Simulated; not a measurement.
## GdCo2B2C: parallel and opposed starts

Wanted: the moments of GdCo2B2C and the energy of each order that was tried.

Program: an electronic-structure code. Level of theory: PBEsol with U = 6 eV on Gd f; plane-wave spin-polarised DFT, collinear, default PAW files, self-consistent single point. Results are calculated unless marked as measured.

## (1) The structure

The structure is tetragonal, space group I4/mmm (No. 139). The conventional cell has a = 3.566 Å, b = 3.566 Å, c = 10.250 Å, α = 90.00°, β = 90.00°, γ = 90.00°. Gd has 4 C at 2.52 Å and 8 B at 2.94 Å nearest. Nearest to Co lie 4 B at 2.07 Å. Nearest to B lie 1 C at 1.51 Å and 4 Co at 2.07 Å and 4 Gd at 2.94 Å. C has 2 B at 1.51 Å and 4 Gd at 2.52 Å nearest. Farther neighbours are not listed.

## (2) Order 1, typed as ferro +++

The first start has every moment pointing the same way.

File input.yaml:

```yaml
crystal:
  lattice:
    - [-1.782953, 1.782953, 5.124903]
    - [1.782953, -1.782953, 5.124903]
    - [1.782953, 1.782953, -5.124903]
  atoms:
    - { symbol: Gd, position: [0.0, 0.0, 0.0], spin: 7.0 }
    - { symbol: Co, position: [0.25, 0.75, 0.5], spin: 2.0 }
    - { symbol: Co, position: [0.75, 0.25, 0.5], spin: 2.0 }
    - { symbol: B, position: [0.646926, 0.646926, 0.0] }
    - { symbol: B, position: [0.353074, 0.353074, 0.0] }
    - { symbol: C, position: [0.5, 0.5, 0.0] }
magnetization:
  spin_polarized: true
kpoints:
  mp_grid: { grid: [14, 14, 14] }
hamiltonian:
  xc: pbesol
  hubbard:
    sites: [{ species: Gd, l: f, u_eff: 6.0 }]
    projectors: ortho-atomic
scf:
  occupations: { method: fermi_dirac, width: 0.1 }
  lower_state_search: "off"
checkpoint:
  write: ground.run
  compress: false
  write_wavefunctions: false
  write_every: 100000
```

The run is started by

```console
dft run input.yaml --threads 4 --pin off --max-ram 8192MiB --backend cpu --events-out ev --progress --plain --runs-dir out
```

Numbers of over 12 decimals in the logs are rounded to 6 here.

The program printed:

```text
basis.fft_grid_basis auto: the FFT boxes are laid along the combinations [[1, 0, 1], [0, 1, 1], [0, 0, 1]] of the cell's own vectors, 3.566, 3.566 and 5.712 Å long. The dense box has 24×24×40 points. Along the cell's own vectors, as sized, it would have 40×40×40, 2.78 times as many. Of the 16 symmetry operations that the crystal satisfies within crystal.symmetry.tolerance (time reversal apart; of a slab, those that k [...]
Engine: dft, aarch64-unknown-linux-gnu
Pseudopotentials: kind: paw
Pseudopotential: Gd, paw, valence charge 18, recommended cutoff 420 eV (normal), Gd.paw
Pseudopotential: Co, paw, valence charge 17, recommended cutoff 420 eV (normal), Co.paw
Pseudopotential: B, paw, valence charge 3, recommended cutoff 420 eV (normal), B.paw
Pseudopotential: C, paw, valence charge 4, recommended cutoff 420 eV (normal), C.paw
Functional definition: PBEsol
  exchange = pbesol_x
  correlation = pbesol_c
Crystal: 6 atoms, lattice volume = 65.167 Å³
Basis set: ecut = 420 eV, 1281 PW (Γ), FFT grids on a1+a3, a2+a3, a3
Bands: 44, of which v1, the nominal top of the filled ones, is band 31 counted from 1 (30 counted from 0)
Symmetry: 16 space group operations
Space group: I4/mmm (ITA 139), of the structure as read, at distance tolerance 4.0e-5 Å
Magnetic group: BNS 139.531 (UNI 1191), of the structure as read, at distance tolerance 4.0e-5 Å
k-points: 244 of 2744
Non-local potential: Gd, projectors of the file, l = 0: 3, l = 1: 2, l = 2: 2, l = 3: 3
Non-local potential: Co, projectors of the file, l = 0: 3, l = 1: 2, l = 2: 3, l = 3: 1
Non-local potential: B, projectors of the file, l = 0: 2, l = 1: 2, l = 2: 1
Non-local potential: C, projectors of the file, l = 0: 2, l = 1: 2, l = 2: 1
PAW form: soft (Blöchl's): semilocal exchange-correlation on the pseudo side does not see the compensation charge
PAW frozen core: Gd, regenerated for the run's functional, and the local potential with it (the file was generated under x = pbe(κ = 0.804, μ = 0.219515), c = pbe(β = 0.066725))
PAW frozen core: Co, regenerated for the run's functional, and the local potential with it (the file was generated under x = pbe(κ = 0.804, μ = 0.219515), c = pbe(β = 0.066725))
PAW frozen core: B, regenerated for the run's functional, and the local potential with it (the file was generated under x = pbe(κ = 0.804, μ = 0.219515), c = pbe(β = 0.066725))
PAW frozen core: C, regenerated for the run's functional, and the local potential with it (the file was generated under x = pbe(κ = 0.804, μ = 0.219515), c = pbe(β = 0.066725))
PAW one-centre angular grid: Gd, 590 points (default); XC on 64 Gauss nodes
PAW one-centre angular grid: Co, 590 points (default); XC on 64 Gauss nodes
PAW one-centre angular grid: B, 110 points (default); XC on 64 Gauss nodes
PAW one-centre angular grid: C, 110 points (default); XC on 64 Gauss nodes
Initial density: superposition of atomic densities (chi_scale 0.1, normalization cell, long waves kept (reshape's long-wave potential 0.02 eV rms))
Starting moments: Σ|m| = 11 μB on 3 of 6 sites
Initial wavefunctions: pseudopotential atomic-orbital guess
Functional: x = pbesol(κ = 0.804, μ = 0.123457), c = pbesol(β = 0.046)
SCF iter   1: F=—  HF=-19967.927510 eV  |F-HF|=—  |Δ(HF+E_count)|=         —  Δρ=2.38e-1 (↑2.38e-1 ↓2.25e-1)  dr2=3.61e1  dr2_m=2.25e1  M=9.656 μB ∫|m|=10.225 μB  β_m=0.30  ethr=3.10e-3  ⟨swp⟩=5.9  Hψ=78954  notcnv=0  defer=5
preconditioner: auto → Kerker (q_TF=auto, 2.706 Å⁻¹)  [metal: Δε(μ)=0.001 eV  Ē_g=10.455 eV  σ=0.100 eV  W_gap=0.00  n_scr=24 (ndim 8)  ℏωp=30.5 eV  f_vac=0.000  D(μ)=4.45/eV (n_scr^D=40)]
spin=Collinear: Kerker preconditioning applied to the charge; magnetization (m = ρ↑ − ρ↓) channel mixes plain (no charge-response kernel on spin).
SCF iter   2: F=—  HF=-19967.526099 eV  |F-HF|=—  |Δ(HF+E_count)|=   4.01e-1  Δρ=2.10e-1 (↑1.31e-1 ↓2.10e-1)  dr2=1.08e1  dr2_m=1.48e1  M=8.323 μB ∫|m|=8.800 μB  β_m=0.30  ethr=3.10e-3  ⟨swp⟩=3.0  Hψ=51571  notcnv=0  defer=752
SCF iter   3: F=—  HF=-19967.537683 eV  |F-HF|=—  |Δ(HF+E_count)|=   1.16e-2  Δρ=1.14e-1 (↑1.07e-1 ↓1.14e-1)  dr2=1.12e0  dr2_m=7.12e0  M=8.433 μB ∫|m|=8.959 μB  β_m=0.30  ethr=3.10e-3  ⟨swp⟩=3.5  Hψ=44738  notcnv=0  defer=1587
SCF iter   4: F=—  HF=-19967.901590 eV  |F-HF|=—  |Δ(HF+E_count)|=   3.64e-1  Δρ=9.31e-2 (↑7.76e-2 ↓9.31e-2)  dr2=5.46e-1  dr2_m=4.28e0  M=8.212 μB ∫|m|=8.676 μB  β_m=0.30  ethr=1.81e-3  ⟨swp⟩=2.6  Hψ=36180  notcnv=0  defer=1542
SCF iter   5: F=—  HF=-19968.171746 eV  |F-HF|=—  |Δ(HF+E_count)|=   2.70e-1  Δρ=6.69e-2 (↑5.97e-2 ↓6.69e-2)  dr2=1.66e-1  dr2_m=2.38e0  M=8.111 μB ∫|m|=8.546 μB  β_m=0.30  ethr=8.80e-4  ⟨swp⟩=2.6  Hψ=28810  notcnv=0  defer=1420
SCF iter   6: F=—  HF=-19968.301487 eV  |F-HF|=—  |Δ(HF+E_count)|=   1.30e-1  Δρ=4.74e-2 (↑4.74e-2 ↓4.70e-2)  dr2=1.21e-2  dr2_m=1.33e0  M=8.037 μB ∫|m|=8.446 μB  β_m=0.30  ethr=2.68e-4  ⟨swp⟩=1.9  Hψ=24718  notcnv=0  defer=1417
SCF iter   7: F=—  HF=-19968.394500 eV  |F-HF|=—  |Δ(HF+E_count)|=   9.30e-2  Δρ=3.80e-2 (↑3.80e-2 ↓3.37e-2)  dr2=1.26e-2  dr2_m=7.65e-1  M=7.973 μB ∫|m|=8.357 μB  β_m=0.30  ethr=1.95e-5  ⟨swp⟩=2.0  Hψ=40354  notcnv=0  defer=1422
SCF iter   8: F=—  HF=-19968.446207 eV  |F-HF|=—  |Δ(HF+E_count)|=   5.17e-2  Δρ=2.94e-2 (↑2.94e-2 ↓2.71e-2)  dr2=3.22e-3  dr2_m=4.76e-1  M=7.894 μB ∫|m|=8.252 μB  β_m=0.30  ethr=1.95e-5  ⟨swp⟩=2.0  Hψ=29034  notcnv=0  defer=1449
Mixer restart at iter 8: flushing history
spin-set hold released at iteration 8 (site moments contracting): the magnetisation degrees of freedom join the quasi-Newton model from the next iteration; the mixer history was flushed
SCF iter   9: F=—  HF=-19968.477408 eV  |F-HF|=—  |Δ(HF+E_count)|=   3.12e-2  Δρ=2.29e-2 (↑2.29e-2 ↓2.29e-2)  dr2=1.76e-3  dr2_m=3.13e-1  M=7.822 μB ∫|m|=8.158 μB  β_m=0.62  ethr=5.20e-6  ⟨swp⟩=2.1  Hψ=31748  notcnv=0  defer=1449
[...]
SCF iter  14: F=—  HF=-19968.557062 eV  |F-HF|=—  |Δ(HF+E_count)|=   1.79e-3  Δρ=2.11e-3 (↑2.11e-3 ↓1.40e-3)  dr2=7.10e-4  dr2_m=1.78e-3  M=7.059 μB ∫|m|=7.242 μB  β_m=0.88  ethr=5.65e-7  ⟨swp⟩=2.7  Hψ=39026  notcnv=0  defer=1319
SCF iter  15: F=—  HF=-19968.558664 eV  |F-HF|=—  |Δ(HF+E_count)|=   1.60e-3  Δρ=1.71e-3 (↑1.71e-3 ↓6.71e-4)  dr2=1.28e-3  dr2_m=7.62e-4  M=6.931 μB ∫|m|=7.367 μB  β_m=0.34  ethr=5.65e-7  ⟨swp⟩=2.9  Hψ=35728  notcnv=0  defer=1319
SCF iter  16: F=—  HF=-19968.559458 eV  |F-HF|=—  |Δ(HF+E_count)|=   7.94e-4  Δρ=8.56e-4 (↑8.56e-4 ↓2.77e-4)  dr2=7.14e-4  dr2_m=1.29e-4  M=6.817 μB ∫|m|=7.516 μB  β_m=0.74  ethr=5.65e-7  ⟨swp⟩=2.6  Hψ=34875  notcnv=0  defer=1319
SCF iter  17: F=—  HF=-19968.559535 eV  |F-HF|=—  |Δ(HF+E_count)|=   7.75e-5  Δρ=6.50e-4 (↑1.87e-4 ↓6.50e-4)  dr2=3.64e-4  dr2_m=4.42e-5  M=6.737 μB ∫|m|=7.618 μB  β_m=0.68  ethr=5.65e-7  ⟨swp⟩=2.2  Hψ=32011  notcnv=0  defer=1319
SCF iter  18: F=—  HF=-19968.559547 eV  |F-HF|=—  |Δ(HF+E_count)|=   1.19e-5  Δρ=2.44e-4 (↑1.93e-4 ↓2.44e-4)  dr2=9.39e-5  dr2_m=7.77e-7  M=6.772 μB ∫|m|=7.570 μB  β_m=0.84  ethr=5.65e-7  ⟨swp⟩=1.9  Hψ=24218  notcnv=0  defer=1322
SCF iter  19: F=—  HF=-19968.559558 eV  |F-HF|=—  |Δ(HF+E_count)|=   1.14e-5  Δρ=2.52e-4 (↑7.85e-5 ↓2.52e-4)  dr2=5.09e-5  dr2_m=5.00e-6  M=6.778 μB ∫|m|=7.563 μB  β_m=0.92  ethr=1.51e-7  ⟨swp⟩=1.2  Hψ=20974  notcnv=0  defer=1325
SCF iter  20: F=—  HF=-19968.559560 eV  |F-HF|=—  |Δ(HF+E_count)|=   2.01e-6  Δρ=2.36e-5 (↑1.29e-5 ↓2.36e-5)  dr2=5.49e-7  dr2_m=5.00e-8  M=6.765 μB ∫|m|=7.580 μB  β_m=0.84  ethr=8.21e-8  ⟨swp⟩=2.0  Hψ=24660  notcnv=0  defer=1325
SCF iter  21: F=—  HF=-19968.559560 eV  |F-HF|=—  |Δ(HF+E_count)|=   1.88e-8  Δρ=1.87e-5 (↑1.07e-5 ↓1.87e-5)  dr2=5.03e-7  dr2_m=1.64e-8  M=6.766 μB ∫|m|=7.580 μB  β_m=0.92  ethr=8.85e-10  ⟨swp⟩=2.0  Hψ=28678  notcnv=0  defer=1325
SCF iter  22: F=—  HF=-19968.559560 eV  |F-HF|=—  |Δ(HF+E_count)|=   5.01e-9  Δρ=8.31e-6 (↑5.92e-6 ↓8.31e-6)  dr2=1.18e-7  dr2_m=1.35e-9  M=6.766 μB ∫|m|=7.579 μB  β_m=0.80  ethr=8.12e-10  ⟨swp⟩=1.3  Hψ=20408  notcnv=0  defer=1325
SCF iter  23: F=-19968.559560 eV  HF=-19968.559560 eV  |F-HF|=3.89e-10  |Δ(HF+E_count)|=   8.47e-9  Δρ=1.27e-6 (↑7.51e-7 ↓1.27e-6)  dr2=5.84e-10  dr2_m=5.37e-10  M=6.766 μB ∫|m|=7.579 μB  ethr=1.61e-10  ⟨swp⟩=2.4  Hψ=39057  notcnv=0
SCF 1 converged in 23 iterations: F = -19968.559560 eV  dr2 = 5.84e-10
  greatest PAW one-centre occupation: 1.000 electrons in one spin orbital (limit 2), on the Co atom at site 2 (counted from 0), in its partial waves of l = 1
SCF converged after 23 iterations
Magnetization: 6.7661 μB (34.3831 up, 27.6169 down)
Absolute magnetization: 7.5792 μB (∫|ρ↑−ρ↓|, with the PAW one-centre terms)
Spin contamination: 0.3660 ħ² per cell (⟨S²⟩ above its minimum at these occupations)
Per-site moments (μB) at R_I (Å): [(6.939252, 1.040109), (-0.168248, 0.854890), (-0.168248, 0.854890), (0.00339194, 0.621210), (0.00339194, 0.621210), (-0.033776, 0.621210)]
Free energy (F): -19968.559560 eV
Harris-Foulkes:  -19968.559560 eV  (|F-HF|=3.89e-10)
Internal energy: -19968.426145 eV  (E = F + TS)
E sigma→0 (E₀):  -19968.492852 eV
Entropy (-TS):   -0.133416 eV (-22.236 meV/atom)
Fermi energy:    15.296919 eV
--- Per-component energies (eV) ---
  E_band       = -486.674099
  E_kinetic    = 1509.239135
  E_local      = -8940.613016  (includes V_loc(G=0)·N_el)
  E_nonlocal   = 1247.037914
  E_hartree    = 3806.329555
  E_xc         = -663.757170
  E_vxc        = -803.448853  (∫ρ·V_xc dr)
  E_hubbard    = 0.164360  (on-site DFT+U / exact-exchange correction)
  E_vhub       = -20.779042  (the Hubbard potential's part of the band-sum identity)
  E_paw        = -9556.165891  (= ΣΔE_a)
  E_vpaw       = -1090.771626  (= ΣTr[D̂ρ^β])
  E_aug_tail   = 0.000153  (compensation charges beyond the density's cutoff)
  E_ewald      = -7371.749716
  E_core_change = 1.088532  (= ΣΔE_core)
  E_smearing   = -0.133416  (= −TS)
  E_closure    = 0.000000  (closes the sum)
  Σ components = -19968.559560   (vs F -19968.559560, Δ=0.00e0)
Occupation matrices written to <dir>
```

Wall time 48 s (4 threads of Arm Neoverse V1, shared host); peak memory 1.3 GiB; 2.8 min of CPU time.

Site moment by atom:

```tsv
atom	site moment (μB)
Gd1	6.94
Co2	-0.17
Co3	-0.17
B4	0.00
B5	0.00
C6	-0.03
```

The run ends ferromagnetic, with moments up to 6.94 μB; some typed moments turned over.

## (3) Order 2, typed as ferri ++−

Opposed moments come next; the k mesh has the same density, so that energies compare.

Changes to input.yaml since step 2:

```diff
@@ -8,3 +8,3 @@
     - { symbol: Co, position: [0.25, 0.75, 0.5], spin: 2.0 }
-    - { symbol: Co, position: [0.75, 0.25, 0.5], spin: 2.0 }
+    - { symbol: Co, position: [0.75, 0.25, 0.5], spin: -2.0 }
     - { symbol: B, position: [0.646926, 0.646926, 0.0] }
@@ -29 +29,6 @@
   write_every: 100000
+output:
+  write_density: true
+  write_potential: true
+  elf: true
+  volumetric_format: npy
```

The program printed:

```text
[...]
Crystal: 6 atoms, lattice volume = 65.167 Å³
Basis set: ecut = 420 eV, 1281 PW (Γ)
Bands: 44, of which v1, the nominal top of the filled ones, is band 31 counted from 1 (30 counted from 0)
Symmetry: 8 space group operations
[...]
k-points: 244 of 2744 (time reversal used)
[...]
Starting moments: Σ|m| = 11 μB on 3 of 6 sites
[...]
SCF iter   1: F=—  HF=-19968.001601 eV  |F-HF|=—  |Δ(HF+E_count)|=         —  Δρ=2.40e-1 (↑2.18e-1 ↓2.40e-1)  dr2=3.38e1  dr2_m=2.25e1  M=7.247 μB ∫|m|=10.193 μB  β_m=0.30  ethr=3.10e-3  ⟨swp⟩=5.9  Hψ=78322  notcnv=0  defer=103
[...]
SCF iter  25: F=-19968.559566 eV  HF=-19968.559566 eV  |F-HF|=1.56e-10  |Δ(HF+E_count)|=  2.80e-10  Δρ=5.29e-7 (↑5.11e-7 ↓5.29e-7)  dr2=2.73e-10  dr2_m=4.78e-11  M=6.766 μB ∫|m|=7.579 μB  ethr=2.00e-11  ⟨swp⟩=1.4  Hψ=45839  notcnv=0
SCF 1 converged in 25 iterations: F = -19968.559566 eV  dr2 = 2.73e-10
[...]
SCF converged after 25 iterations
an eigenvalue changed by more than its tolerance at an iteration that met the thresholds in force, so the SCF went on 1 time: the last check found none over its tolerance
Magnetization: 6.7662 μB (34.3831 up, 27.6169 down)
Absolute magnetization: 7.5790 μB (∫|ρ↑−ρ↓|, with the PAW one-centre terms)
[...]
Per-site moments (μB) at R_I (Å): [(6.939251, 1.040109), (-0.168185, 0.854890), (-0.168196, 0.854890), (0.00338973, 0.621210), (0.00338973, 0.621210), (-0.033775, 0.621210)]
Free energy (F): -19968.559566 eV
[...]
Internal energy: -19968.426149 eV  (E = F + TS)
E sigma→0 (E₀):  -19968.492858 eV
Entropy (-TS):   -0.133417 eV (-22.236 meV/atom)
Fermi energy:    15.296909 eV
[...]
--- Band table (eV; the first three rows and the last of 488) ---
  k-point 0 ↑: bands = [... 27 lower, 13.7708, 13.7941, 14.7852, 14.8288, 15.2081, 15.2081, 15.3997, 15.3997, ... 9 higher]
  k-point 1 ↑: bands = [... 27 lower, 13.8212, 13.8347, 14.5069, 14.7706, 14.7849, 15.2801, 15.3112, 15.4385, ... 9 higher]
  k-point 2 ↑: bands = [... 27 lower, 13.7875, 13.8657, 14.2696, 14.3762, 14.7123, 15.0600, 15.1164, 15.2695, ... 9 higher]
  k-point 243 ↓: bands = [... 27 lower, 16.0285, 16.6972, 17.7711, 17.7711, 19.0831, 19.0831, 19.1006, 19.3574, ... 9 higher]
Occupation matrices written to <dir>
```

It took 2.1 min on 4 threads; peak memory 1.4 GiB; 8.2 min of CPU time.

Site moment by atom:

```tsv
atom	site moment (μB)
Gd1	6.94
Co2	-0.17
Co3	-0.17
B4	0.00
B5	0.00
C6	-0.03
```

The run ends ferromagnetic, with moments up to 6.94 μB; some typed moments turned over.

Spin density in the ac plane of the conventional cell at fractional y = 0.000, with atoms of Gd and Co and B and C within 0.2 Å of it.

Ten even steps from '_' (-1 e/Å³) to '@' (13 e/Å³), each cell a mean:
```
##==..__________________::++
....______________________..
____________________________
____________________________
____________________________
____________________________
____________________________
____________________________
____________________________
____________________________
____________________________
____________________________
____________________________
____________________________
____________________________
____________________________
____________________________
____________________________
____________________________
____________________________
____________________________
____________________________
--::____________________..::
@@**::________________..--%%
```
Columns run along a (3.6 Å), rows up along c (10.2 Å), edges of the conventional cell, whose origin can differ from the input's. Atoms in or near the plane, at fractional coordinates: Gd at (0.00, 0.00), Co at (0.50, 0.25), Co at (0.50, 0.75), B at (0.00, 0.65), B at (0.00, 0.35), C at (0.00, 0.50).

Valence density in the ac plane of the conventional cell at fractional y = 0.000, with atoms of Gd and Co and B and C within 0.2 Å of it. It is the smooth field of the valence electrons, not physical close to the nuclei.

Ten steps, logarithmic in the rise over the least value, from '_' (0 e/Å³) to '@' (40 e/Å³), each cell a mean:
```
##**++--..__________::--++**
====::..______________::--==
....______________________..
__________........__________
________..--++**++::..______
______..--**@@@@%%++::..____
........--**%%@@##==::......
..........::------::........
........____________........
::::....______________..::::
----::..______________..::--
----::..____________..::----
----::..____________....::--
--::::..______________..::::
::::....______________....::
............................
........::--++**++--........
........--**@@@@%%++::......
______..--**%%@@##==::______
________..::------..________
____________________________
::::..__________________..::
++++==::____________..::==++
####++--..__________::==**##
```
Columns run along a (3.6 Å), rows up along c (10.2 Å), edges of the conventional cell, whose origin can differ from the input's. Atoms in or near the plane, at fractional coordinates: Gd at (0.00, 0.00), Co at (0.50, 0.25), Co at (0.50, 0.75), B at (0.00, 0.65), B at (0.00, 0.35), C at (0.00, 0.50).

ELF in the ac plane of the conventional cell at fractional y = 0.000, with atoms of Gd and Co and B and C within 0.2 Å of it. It is the smooth field of the valence electrons, not physical close to the nuclei.

Ten even steps from '0' (0.06) to '9' (0.93), each cell a mean:
```
57862000004787
77630000001467
32100111110012
11111111111111
22111245311122
43212699841133
56522488732355
13653223223652
01454211124530
66653211124666
88864200135788
14775200136763
45775200136775
88764210125788
34553211124543
01453211124630
35642345323564
55422699841245
33211588731123
11111123211111
11011111111111
54210011100134
88751000002688
36873000015885
```
Columns run along a (3.6 Å), rows up along c (10.2 Å), edges of the conventional cell, whose origin can differ from the input's. Atoms in or near the plane, at fractional coordinates: Gd at (0.00, 0.00), Co at (0.50, 0.25), Co at (0.50, 0.75), B at (0.00, 0.65), B at (0.00, 0.35), C at (0.00, 0.50).

(Part 1 of 2 ends here.)

[Logs and program files are shortened in this print: banners, set-up blocks, solver, clock and traceback lines can be left out without a mark of their own.]

[Logs are printed without paths, hosts, clocks, repeated set-up lines and the standing remarks that a program may print on its own settings, such as how far it seeks lower states.]

[Hosts, paths, dates, database ids (printed as entryN), source tags and the programs' standing remarks are cut or masked in the printed files.]

[Where a cell is said to come from a database of computed structures, the database is the Materials Project.]
